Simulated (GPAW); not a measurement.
# The Si K excitation threshold of SiS2 (I-42d) under uniform strain

For each volume the threshold was computed as E(hole) − E(ground) plus the lowest empty eigenvalue of the hole cell (GPAW, LDA, 6-atom cell, total energies on 4×4×4 k points, the eigenvalue on 5×5×5, hole spin-paired). The values are raw, 15 eV above the value with the free atom's term for the hole's spin taken off; only their change is used. The threshold is the spectrum's zero, where absorption may be weak, not the visible edge.

| volume | ln(V/V₀) | threshold (eV) |
| --- | --- | --- |
| V × 0.91 | -0.09431 | 1845.849 |
| V × 1 | +0.00000 | ? |
| V × 1.03 | +0.02956 | 1845.858 |
| V × 1.06 | +0.05827 | 1845.823 |

**Question.** Fit a straight line in ln(V/V₀), give its slope, and predict the threshold at V × 1.

The means of the given rows are x̄ = -0.00216 and Ē = 1845.843 eV. Σ(x − x̄)(E − Ē) = -0.001286 and Σ(x − x̄)² = 0.01315, so the slope is -0.10 eV, and the line passes the given rows within 0.018 eV. At x = +0.00000 it gives 1845.843 + (-0.10) × (+0.00216) = 1845.843 eV. The run gives 1845.878 eV, a miss of -0.035 eV over a total move of -0.026 eV. The rows bend away from the line, so the slope is only a mean over the range. It stands for the clamped-ion volume deformation potential of the lowest empty level of the hole cell on this mesh (the hole may pull it below the band edge) against the Si 1s level, with the hole's relaxation included: the threshold falls by 0.001 eV for 1 % of expansion. The charged cell's image error also scales with the cell's size and isn't taken out.

Wall times in the study that this comes from, which may hold more runs than are used here (GPAW, LDA, SiS2, 6 atoms, cutoff 430 eV), all on 2 MPI ranks of Arm Neoverse V1, shared host:

| run | k-mesh | spectrum's k-mesh | empty bands | core hole | wall time |
| --- | --- | --- | --- | --- | --- |
| SCF | 7×7×7 | – | – | – | 33 s |
| core-level spectrum | 4×4×4 | 5×5×5 | 79 | FCH | 73 s |
| core-level spectrum | 4×4×4 | 5×5×5 | 72 | FCH | 3.1 min |
| core-level spectrum | 4×4×4 | 5×5×5 | 81 | FCH | 83 s |
| core-level spectrum | 4×4×4 | 5×5×5 | 84 | FCH | 86 s |

[Hosts, paths, dates, database ids (printed as entryN), source tags and the programs' standing remarks are cut or masked in the printed files.]

[Lists of maxima count a maximum above −3 eV only where it reaches 4 % of the highest in the window and stands out from its surroundings by 2 % of it (1.5 % where it reaches 55 %); shoulders and weaker maxima are passed over, and of the rest the first, up to two pre-edge ones and the few strongest are named.]
